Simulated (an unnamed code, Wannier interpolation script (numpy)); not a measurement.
# Strain and the Hall conductivities of CdSe

How sensitive is the Hall response of CdSe to the lattice?

Method: PBE, plane waves, spinors with spin–orbit coupling; Wannier interpolation on the unnamed code's states.

## Step 1: The starting structure

Symmetry: F-43m, No. 216, cubic system. Conventional cell: a = 6.141 Å, b = 6.141 Å, c = 6.141 Å, α = 90.00°, β = 90.00°, γ = 90.00°. Nearest to Cd lie 4 Se at 2.66 Å. Nearest to Se lie 4 Cd at 2.66 Å. Farther neighbours and most contacts between anions are not listed.

Coordinates:

```cif
data_structure
_symmetry_space_group_name_H-M 'F-43m'
_symmetry_Int_Tables_number 216
_cell_length_a 6.1405
_cell_length_b 6.1405
_cell_length_c 6.1405
_cell_angle_alpha 90.000
_cell_angle_beta 90.000
_cell_angle_gamma 90.000
_cell_volume 231.54
loop_
_atom_site_label
_atom_site_type_symbol
_atom_site_symmetry_multiplicity
_atom_site_Wyckoff_symbol
_atom_site_fract_x
_atom_site_fract_y
_atom_site_fract_z
_atom_site_occupancy
Cd1 Cd 4 a 0.00000 0.00000 0.00000 1
Se1 Se 4 c 0.25000 0.25000 0.25000 1
```

The cell is taken from the Materials Project. The cell comes from a database of computed structures and need not be a phase that has been made.

## Step 2: SCF on spinors, the unnamed code

Without spin–orbit coupling the spin Hall conductivity of a non-magnetic crystal vanishes, so the run uses two-component states. It also sets the energy scale for the windows of the Wannier step. A path through the zone is solved too, as a test for the model.

input.yaml

```yaml
crystal:
  lattice:
    - [0.0, 3.0702711986, 3.0702711986]
    - [3.0702711986, 0.0, 3.0702711986]
    - [3.0702711986, 3.0702711986, 0.0]
  atoms:
    - { symbol: Cd, position: [0.0, 0.0, 0.0] }
    - { symbol: Se, position: [0.75, 0.75, 0.75] }
kpoints:
  mp_grid: { grid: [6, 6, 6] }
  band_path:
    path:
      - [0.0, 0.0, 0.0]
      - [-0.5, -0.5, 0.0]
      - [-0.375, -0.375, 0.25]
      - [-0.375, 0.0, 0.375]
      - [0.0, 0.0, 0.0]
      - [0.0, 0.0, 0.5]
    npoints: 15
scf:
  occupations: { method: fermi_dirac, width: 0.05 }
  n_extra_bands: 4
  max_iter: 120
hamiltonian:
  xc: pbe
magnetization:
  noncollinear: true
  spin_orbit: true
output:
  write_bands: true
  eigenvalues: true
checkpoint:
  write: ck
```

Started as:

```sh
dft run input.yaml --threads 4 --pin off --max-ram 9216MiB --backend cpu --events-out ev --progress --plain --runs-dir out
```

Numbers of over 12 decimals in the logs are rounded to 6 here.

The program printed:

```text
scf.n_extra_bands = 4 over 36 filled bands (N_el = 36.0): the run solves 40 bands
Engine: dft, x86_64-unknown-linux-gnu
Pseudopotentials: kind: paw_fr
Pseudopotential: Cd, paw_fr, valence charge 20, recommended cutoff 420 eV (normal), Cd.paw#standard-fr
Pseudopotential: Se, paw_fr, valence charge 16, recommended cutoff 420 eV (normal), Se.paw#standard-fr
Functional definition: PBE
[...]
--- Band table (eV; the first three rows and the last of 16) ---
  k-point 0: bands = [... 32 lower, 7.1942, 7.1942, 7.1942, 7.1942, 7.6243, 7.6243, 12.7354, 12.7354]
  k-point 1: bands = [... 32 lower, 6.7581, 6.7581, 6.9838, 7.0057, 8.9287, 8.9287, 12.7212, 12.7212]
  k-point 2: bands = [... 32 lower, 6.4037, 6.4037, 6.6310, 6.6519, 9.4390, 9.4390, 13.4395, 13.4395]
  k-point 15: bands = [... 32 lower, 4.9307, 5.0631, 5.0778, 5.1252, 11.4277, 11.4770, 11.5717, 11.6861]
[key lines of the parts left out:]
SCF converged after 7 iterations
Magnetization: |M| = 0.0000 μB,  M = (+0.0000, +0.0000, +0.0000) μB
Free energy (F): -13727.639922 eV
Fermi energy:    7.428741 eV
```

The job ended after 5.1 s (4 threads of Intel Xeon Platinum 8488C (Sapphire Rapids), shared host; peak memory 0.59 GiB; 15 s of CPU time).

This step gave:

```
Fermi energy                      : 7.429 eV
gap, the smaller of mesh and path : 0.43 eV
```

The run, held to time reversal, converged; its Fermi energy lies at 7.43 eV on this program's zero.

## Step 3: Wannier functions

Hall sums need up to millions of k-points, far too many to solve directly. Wannier functions carry the Hamiltonian from a coarse mesh to any point. States in the frozen window are kept exactly on the mesh, and the wide outer window gives the s and p orbitals states to project on.

Trial orbitals: Cd 5s, Cd 4d, Se 4s and Se 4p (20 spinor functions). The windows are counted from 7.41 eV, midway between the highest filled and the lowest empty state of the run before: outer to 10.0 eV above it, frozen to -0.1 eV.

input.yaml, the sections that differ from step 2:

```yaml
kpoints:
  mp_grid: { grid: [6, 6, 6] }
checkpoint:
  read: ck
output:
  wannier:
    kmesh: [4, 4, 4]
    projections:
      - { species: Cd, l: s, shell: 5 }
      - { species: Cd, l: d, shell: 4 }
      - { species: Se, l: s, shell: 4 }
      - { species: Se, l: p, shell: 4 }
    seedname: w
    disentanglement:
      window: [-5.51, 17.41]
      frozen_window: [-5.51, 7.27]
      conv_tol: 1.0e-07
      mix: 1.0
    minimise: true
    conv_tol: 1.0e-05
    max_iter: 1500
    write_tb: true
# crystal, scf, hamiltonian, magnetization: as in step 2
```

The program printed:

```text
[...]
Crystal: 2 atoms, lattice volume = 57.884 Å³
Basis set: ecut = 420 eV, 1139 PW (Γ)
Bands: 40, of which v1, the nominal top of the filled ones, is band 36 counted from 1 (35 counted from 0)
Symmetry: 24 space group operations + 24 with time reversal
[...]
k-points: 16 of 216 (time reversal used)
Projection manifold: j_resolved (fully-relativistic pseudo-atomic orbitals)
[...]
WARN: <dir> 738 periodic images of 700 elements of H(R) lie 4.88e-4 to 1.95e-3 Å beyond their element's nearest image, near the 9.77e-4 Å window within which an element is shared among its images; whether they share it moves the interpolated H(k) by 2.0e-2 eV (Frobenius norm, root mean square over the Brillouin zone); at the model's own mesh points H(k) does not change
[key lines of the parts left out:]
SCF converged after 2 iterations
Magnetization: |M| = 0.0000 μB,  M = (+0.0000, +0.0000, +0.0000) μB
Free energy (F): -13727.639922 eV
Fermi energy:    7.428768 eV
```

It took 5 s on 4 threads; peak memory 0.59 GiB.

This step gave:

| Property | Result |
| --- | --- |
| gauge-invariant spread | 19.84 Å² |
| total spread | 22.68 Å² |
| line searches of the spread | 47 |
| subspace iterations | 16 |

## Step 4: Interpolation on dense meshes

The spin Berry curvature peaks sharply where spin–orbit coupling splits states near the Fermi energy, so the sum is repeated on finer meshes, and a temperature smooths the occupation step.

A script picks the subspace from the projections, lowers the spread by a short descent, and takes spin and orbital operators from the orthonormalised projections. Pairs of states closer than 0.02 eV are damped in the spin and orbital sums (the key broadening serves the optics alone). Meshes are rounded to multiples of the Wannier mesh, and the results are averaged over the point group, which imposes its zeros and equalities. The tops of the windows are set anew from the energies on the Wannier mesh. 

berry.in

```
seed = w
model = projections
fermi_energy = 7.40924
temperature = 300
threads = 4
meshes = 28 28 28  60 60 60  88 88 88
reduce_mesh = true
outer_window = -5.51 17.14
frozen_window = -5.51 7.52
subspace_iterations = 15
spread_steps = 150
start = atomic
broadening = 0.1
plane = -0.5 -0.0 -0.5  1 0 0  0 0 1
plane_points = 61
bands_file = bands.tsv
path = 0 0 0  -0.5 -0.5 0  -0.375 -0.375 0.25  -0.375 -0 0.375  0 0 0  0 0 0.5
check_window = 0.52
```

Started as:

```sh
python berry.py berry.in
```

The program printed:

```text
Wannier interpolation of Berry-phase quantities

 bands 50, functions 20, k-points 64 (4 4 4), neighbours 8
 states in the outer window: 26 to 31; frozen: 18 to 18
 subspace: Omega_I = 19.8458 A^2 after 15 iterations; least singular value of the projections 5.28e-01; spread descent 13 steps; share on the trial orbitals 0.9923
 total spread 24.9195 A^2
   n      centre (A)                     spread (A^2)
   1    0.0000    0.0000    0.0000     2.3912
   2    0.0000    0.0000    0.0000     2.3912
   3    0.0000    0.0000    0.0000     0.5676
   4    0.0000    0.0000    0.0000     0.5676
   5    0.0000    0.0000    0.0000     0.5819
   6    0.0000    0.0000    0.0000     0.5819
[...]
sums are averaged over 48 operations of the point group (24 with time reversal)

 bands on the path within 0.52 eV of the Fermi level: miss against the run's own, r.m.s. 105.4 meV, largest 373 meV (108 levels)
 model ready after 1 s

 anomalous Hall conductivity at the Fermi level (S/cm)
   mesh            T = 0: yz          zx          xy    |  T: yz          zx          xy       seconds   points summed
   28   28   28          0.0         0.0         0.0  |         0.0         0.0         0.0       4.6     21952
   60   60   60          0.0         0.0         0.0  |         0.0         0.0         0.0       1.8      7680
   88   88   88          0.0         0.0         0.0  |         0.0         0.0         0.0       4.5     20992
 mesh 28 28 28: spin Hall z:xy x:yz y:zx     -10.9     -10.9     -10.9; orbital    -135.0    -135.0    -135.0; Nernst   0.000   0.000   0.000
 mesh 60 60 60: spin Hall z:xy x:yz y:zx     -10.9     -10.9     -10.9; orbital    -135.0    -135.0    -135.0; Nernst   0.000   0.000   0.000
 mesh 88 88 88: spin Hall z:xy x:yz y:zx     -10.9     -10.9     -10.9; orbital    -135.0    -135.0    -135.0; Nernst   0.000   0.000   0.000
 largest part removed by the averaging on the shifted mesh 28 28 28 (noise of model and mesh): ahc 0, shc 0, ohc 0

 at the Fermi level, T = 300 K: states below 18.000, density of states 0.000 /eV a cell
[...]
plasma energies xx yy zz (eV):    0.004    0.004    0.004
[...]
spin Hall conductivity ((hbar/e) S/cm); rows current, columns field
   x         0.0        0.0        0.0
             0.0        0.0      -10.9
             0.0       10.9        0.0
   y         0.0        0.0       10.9
             0.0        0.0        0.0
           -10.9        0.0        0.0
   z         0.0      -10.9        0.0
            10.9        0.0        0.0
             0.0        0.0        0.0
 orbital (atom-centred) Hall conductivity ((hbar/e) S/cm); rows current, columns field
   x         0.0        0.0        0.0
             0.0        0.0     -135.0
             0.0      135.0        0.0
   y         0.0        0.0      135.0
             0.0        0.0        0.0
          -135.0        0.0        0.0
   z         0.0     -135.0        0.0
           135.0        0.0        0.0
             0.0        0.0        0.0
[...]
curvature map on 61 x 61 points: largest |Omega| x y z (A^2)        2.3        0.0        2.3

 done after 13 s
```

It took 14 s on 4 threads; peak memory 0.15 GiB.

The model misses the run's bands near the Fermi energy by more than 50 meV r.m.s. or 400 meV, so its sums are not taken as properties.

Numbers from this step:

```
least singular value of the projections            : 0.5284
miss along the path near the Fermi energy, r.m.s.  : 0.1054 eV
miss along the path near the Fermi energy, largest : 0.3733 eV
```

## Step 5: SCF on spinors, the unnamed code

The cell is changed (axial strain +0.080, counted from the unstrained cell), and the chain is run anew.

The cell differs from the one that the last finished run ended in (a 4.342 → 4.441 Å, b 4.342 → 4.178 Å, c 4.342 → 4.441 Å, α 60.0 → 61.9°, β 60.0 → 56.1°, γ 60.0 → 61.9°).

input.yaml, the sections that differ from step 3:

```yaml
crystal:
  lattice:
    - [0.0, 3.31589289, 2.95436984]
    - [2.95436984, 0.0, 2.95436984]
    - [2.95436984, 3.31589289, 0.0]
  atoms:
    - { symbol: Cd, position: [0.0, 0.0, 0.0] }
    - { symbol: Se, position: [0.75, 0.75, 0.75] }
kpoints:
  mp_grid: { grid: [6, 6, 6] }
  band_path:
    path:
      - [0.0, 0.0, 0.0]
      - [0.5, 0.5, 0.0]
      - [0.75, 0.5, 0.25]
      - [0.5, 0.0, 0.0]
      - [0.0, 0.0, 0.0]
      - [0.5, 0.0, 0.5]
    npoints: 15
output:
  write_bands: true
  eigenvalues: true
checkpoint:
  write: ck
# scf, hamiltonian, magnetization: as in step 3
```

Started as:

```sh
dft run input.yaml --threads 4 --pin off --max-ram 9216MiB --backend cpu --events-out ev --progress --plain --runs-dir out
```

The program printed:

```text
[...]
Crystal: 2 atoms, lattice volume = 57.884 Å³
Basis set: ecut = 420 eV, 1135 PW (Γ)
Bands: 40, of which v1, the nominal top of the filled ones, is band 36 counted from 1 (35 counted from 0)
Symmetry: 8 space group operations + 8 with time reversal
[...]
k-points: 30 of 216 (time reversal used)
Projection manifold: j_resolved (fully-relativistic pseudo-atomic orbitals)
[...]
--- Band table (eV; the first three rows and the last of 30) ---
  k-point 0: bands = [... 32 lower, 7.1551, 7.1551, 7.3206, 7.3206, 7.5678, 7.5678, 12.8033, 12.8033]
  k-point 1: bands = [... 32 lower, 6.6554, 6.6712, 7.0703, 7.0878, 8.8937, 8.8997, 12.5136, 12.6610]
  k-point 2: bands = [... 32 lower, 6.2600, 6.2633, 6.7817, 6.7966, 9.3631, 9.3667, 12.9795, 13.0503]
  k-point 29: bands = [... 32 lower, 5.5809, 5.5809, 5.7297, 5.7297, 10.5513, 10.5513, 11.4107, 11.4107]
[key lines of the parts left out:]
SCF converged after 7 iterations
Magnetization: |M| = 0.0000 μB,  M = (+0.0000, +0.0000, +0.0000) μB
Free energy (F): -13727.608467 eV
Fermi energy:    7.447155 eV
```

It took 4.8 s on 4 threads; peak memory 0.63 GiB.

This step gave:

```
Fermi energy                      : 7.447 eV
gap, the smaller of mesh and path : 0.247 eV
```

The run, held to time reversal, converged; its Fermi energy lies at 7.45 eV on this program's zero.

## Step 6: The Wannier set

The Wannier step is made anew for this run.

Trial orbitals: Cd 5s, Cd 4d, Se 4s and Se 4p (20 spinor functions). The windows are counted from the Fermi energy of the run before: outer to 10.0 eV above it, frozen to -0.2 eV.

input.yaml, the sections that differ from step 5:

```yaml
kpoints:
  mp_grid: { grid: [6, 6, 6] }
checkpoint:
  read: ck
output:
  wannier:
    kmesh: [4, 4, 4]
    projections:
      - { species: Cd, l: s, shell: 5 }
      - { species: Cd, l: d, shell: 4 }
      - { species: Se, l: s, shell: 4 }
      - { species: Se, l: p, shell: 4 }
    seedname: w
    disentanglement: { window: [-5.49, 17.44], frozen_window: [-5.49, 7.22] }
# crystal, scf, hamiltonian, magnetization: as in step 5
```

The program printed:

```text
[...]
Crystal: 2 atoms, lattice volume = 57.884 Å³
Basis set: ecut = 420 eV, 1135 PW (Γ)
Bands: 40, of which v1, the nominal top of the filled ones, is band 36 counted from 1 (35 counted from 0)
Symmetry: 8 space group operations + 8 with time reversal
[...]
k-points: 30 of 216 (time reversal used)
Projection manifold: j_resolved (fully-relativistic pseudo-atomic orbitals)
[...]
--- Band table (eV; the first three rows and the last of 30) ---
  k-point 0: bands = [... 32 lower, 7.1550, 7.1550, 7.3205, 7.3205, 7.5677, 7.5677, 12.8033, 12.8033]
  k-point 1: bands = [... 32 lower, 6.6553, 6.6711, 7.0702, 7.0877, 8.8937, 8.8997, 12.5136, 12.6610]
  k-point 2: bands = [... 32 lower, 6.2599, 6.2633, 6.7816, 6.7965, 9.3630, 9.3667, 12.9795, 13.0502]
  k-point 29: bands = [... 32 lower, 5.5808, 5.5808, 5.7297, 5.7297, 10.5513, 10.5513, 11.4107, 11.4107]
[key lines of the parts left out:]
SCF converged after 2 iterations
Magnetization: |M| = 0.0000 μB,  M = (+0.0000, +0.0000, +0.0000) μB
Free energy (F): -13727.608467 eV
Fermi energy:    7.447091 eV
```

The job ended after 5.7 s (4 threads; peak memory 0.63 GiB; 18 s of CPU time).

The run wrote the overlaps, projections and energies for the next step.

## Step 7: Sums over the zone

The script again builds its own model from the overlaps and sums it.

berry.in

```
seed = w
model = projections
fermi_energy = 7.44421
temperature = 300
threads = 4
meshes = 28 28 28  60 60 60  88 88 88
reduce_mesh = true
outer_window = -5.49 17.25
frozen_window = -5.49 7.47
subspace_iterations = 15
spread_steps = 150
start = atomic
broadening = 0.05
plane = -0.5 -0.0 -0.5  1 0 0  0 0 1
plane_points = 61
bands_file = bands.tsv
path = 0 0 0  0.5 0.5 -0  0.75 0.5 0.25  0.5 -0 -0  0 0 0  0.5 0 0.5
check_window = 0.42
```

Started as:

```sh
python berry.py berry.in
```

The program printed:

```text
Wannier interpolation of Berry-phase quantities

 bands 48, functions 20, k-points 64 (4 4 4), neighbours 10
 states in the outer window: 26 to 28; frozen: 18 to 18
 subspace: Omega_I = 19.8981 A^2 after 15 iterations; least singular value of the projections 5.32e-01; spread descent 13 steps; share on the trial orbitals 0.9922
 total spread 24.9524 A^2
   n      centre (A)                     spread (A^2)
   1    0.0000    0.0000    0.0000     2.4096
   2    0.0000    0.0000    0.0000     2.4096
   3    0.0000    0.0000    0.0000     0.5665
   4    0.0000    0.0000    0.0000     0.5665
   5    0.0000    0.0000    0.0000     0.5790
   6    0.0000    0.0000    0.0000     0.5790
[...]
sums are averaged over 16 operations of the point group (8 with time reversal)

 bands on the path within 0.42 eV of the Fermi level: miss against the run's own, r.m.s. 94.6 meV, largest 245 meV (82 levels)
 model ready after 1 s

 anomalous Hall conductivity at the Fermi level (S/cm)
   mesh            T = 0: yz          zx          xy    |  T: yz          zx          xy       seconds   points summed
   28   28   28          0.0         0.0         0.0  |         0.0         0.0         0.0       4.3     21952
   60   60   60          0.0         0.0         0.0  |         0.0         0.0         0.0       3.6     18432
   88   88   88          0.0         0.0         0.0  |         0.0         0.0         0.0      10.3     53376
 mesh 28 28 28: spin Hall z:xy x:yz y:zx     -11.6     -11.8     -10.1; orbital     -64.3    -226.0    -151.6; Nernst   0.000   0.000   0.000
 mesh 60 60 60: spin Hall z:xy x:yz y:zx     -11.6     -11.8     -10.1; orbital     -64.3    -226.0    -151.6; Nernst   0.000   0.000   0.000
 mesh 88 88 88: spin Hall z:xy x:yz y:zx     -11.6     -11.8     -10.1; orbital     -64.3    -226.0    -151.6; Nernst   0.000   0.000   0.000
 largest part removed by the averaging on the shifted mesh 28 28 28 (noise of model and mesh): ahc 0, shc 0, ohc 0

 at the Fermi level, T = 300 K: states below 18.000, density of states 0.000 /eV a cell
[...]
plasma energies xx yy zz (eV):    0.014    0.009    0.014
[...]
spin Hall conductivity ((hbar/e) S/cm); rows current, columns field
   x         0.0        0.0        0.0
             0.0        0.0      -11.8
             0.0       11.6        0.0
   y         0.0        0.0       10.1
             0.0        0.0        0.0
           -10.1        0.0        0.0
   z         0.0      -11.6        0.0
            11.8        0.0        0.0
             0.0        0.0        0.0
 orbital (atom-centred) Hall conductivity ((hbar/e) S/cm); rows current, columns field
   x         0.0        0.0        0.0
             0.0        0.0     -226.0
             0.0       64.3        0.0
   y         0.0        0.0      151.6
             0.0        0.0        0.0
          -151.6        0.0        0.0
   z         0.0      -64.3        0.0
           226.0        0.0        0.0
             0.0        0.0        0.0
[...]
curvature map on 61 x 61 points: largest |Omega| x y z (A^2)        3.4        0.0        3.4

 done after 21 s
```

The job ended after 21 s (4 threads; peak memory 0.17 GiB; 73 s of CPU time).

The model misses the run's bands near the Fermi energy by more than 50 meV r.m.s. or 400 meV, so its sums are not taken as properties.

Numbers from this step:

| Item | Value |
| --- | --- |
| least singular value of the projections | 0.5322 |
| miss along the path near the Fermi energy, r.m.s. | 0.09456 eV |
| miss along the path near the Fermi energy, largest | 0.2447 eV |

(Part 1 of 2 ends here.)

[Logs and program files are shortened in this print: banners, set-up blocks, solver, clock and traceback lines can be left out without a mark of their own.]

[Logs are printed without paths, hosts, clocks, repeated set-up lines and the standing remarks that a program may print on its own settings, such as how far it seeks lower states.]

[Hosts, paths, dates, database ids (printed as entryN), source tags and the programs' standing remarks are cut or masked in the printed files.]

[Where a cell is said to come from a database of computed structures, the database is the Materials Project.]

[Lattice constants of own cells that a recipe calls measured were typed without a cited source.]
